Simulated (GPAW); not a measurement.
Two runs for the F K edge of atom 3 in RbCuF3 (Pm-3m). Run A: GPAW, LDA + U (Cu 7 eV), excited-electron core hole (neutral cell), 10-atom cell with 5.8 Å between holes, 5×5×5 k points, dipole transitions, Gaussian full width 0.9 eV up to 4 eV, rising linearly to 3.5 eV at 25 eV. Run B differs in one choice.

Energy from the lowest empty level; intensity scaled to a mean of 1 over the first 20 eV:

```tsv
E (eV)	A	B
-2.0	0.00	0.00
-1.0	0.00	0.00
0.0	0.01	0.00
1.0	0.00	0.09
2.0	0.00	0.30
3.0	0.02	0.84
4.0	0.19	1.82
5.0	0.59	1.75
6.0	1.93	2.41
7.0	2.35	1.57
8.0	2.22	0.98
9.0	2.18	1.51
10.0	1.67	1.68
11.0	1.20	1.23
12.0	1.25	0.69
13.0	1.25	0.45
14.0	1.08	0.50
15.0	0.79	0.71
16.0	0.55	0.83
17.0	0.55	0.82
18.0	0.72	0.77
19.0	0.92	0.68
20.0	1.01	0.62
21.0	0.95	0.66
22.0	0.81	0.76
23.0	0.71	0.89
24.0	0.69	1.03
25.0	0.78	1.22
26.0	0.98	1.45
27.0	1.23	1.61
28.0	1.47	1.59
29.0	1.66	1.45
30.0	1.75	1.32
31.0	1.73	1.25
32.0	1.63	1.14
```

What was changed?
a) the size of the supercell
b) the volume of the cell
c) the k mesh of the spectrum
d) the plane-wave cutoff

(a): run B changes the supercell atoms from 10 to 5. The scaled spectrum changes by 53 % r.m.s. A shift of -2.4 eV leaves 22 %. The highest intensity below 16 eV goes from 7.3 eV (2.38) to 6.0 eV (2.41). Other settings could leave a like mark; this is the one that was changed.

Measured cost of the runs behind these results (GPAW, LDA+U, spin-polarised, RbCuF3, cutoff 500 eV), all on 4 MPI ranks of Intel Xeon Platinum 8488C (Sapphire Rapids), shared host:

| run | atoms | k-mesh | spectrum's k-mesh | empty bands | core hole | wall time |
| --- | --- | --- | --- | --- | --- | --- |
| SCF | 5 | 6×6×6 | – | – | – | 26 s |
| core-level spectrum | 10 | 4×4×4 | 5×5×5 | 83 | XCH | 90 s |
| core-level spectrum (altered settings) | 5 | 4×4×4 | 5×5×5 | 43 | XCH | 20 s |

[Banner, clock and machine lines of the logs are left out without a mark of their own.]

[Logs are printed without paths, hosts, clocks, repeated set-up lines and the standing remarks that a program may print on its own settings, such as how far it seeks lower states.]

[Hosts, paths, dates, database ids (printed as entryN), source tags and the programs' standing remarks are cut or masked in the printed files.]

[Lists of maxima count a maximum above −3 eV only where it reaches 4 % of the highest in the window and stands out from its surroundings by 2 % of it (1.5 % where it reaches 55 %); shoulders and weaker maxima are passed over, and of the rest the first, up to two pre-edge ones and the few strongest are named.]
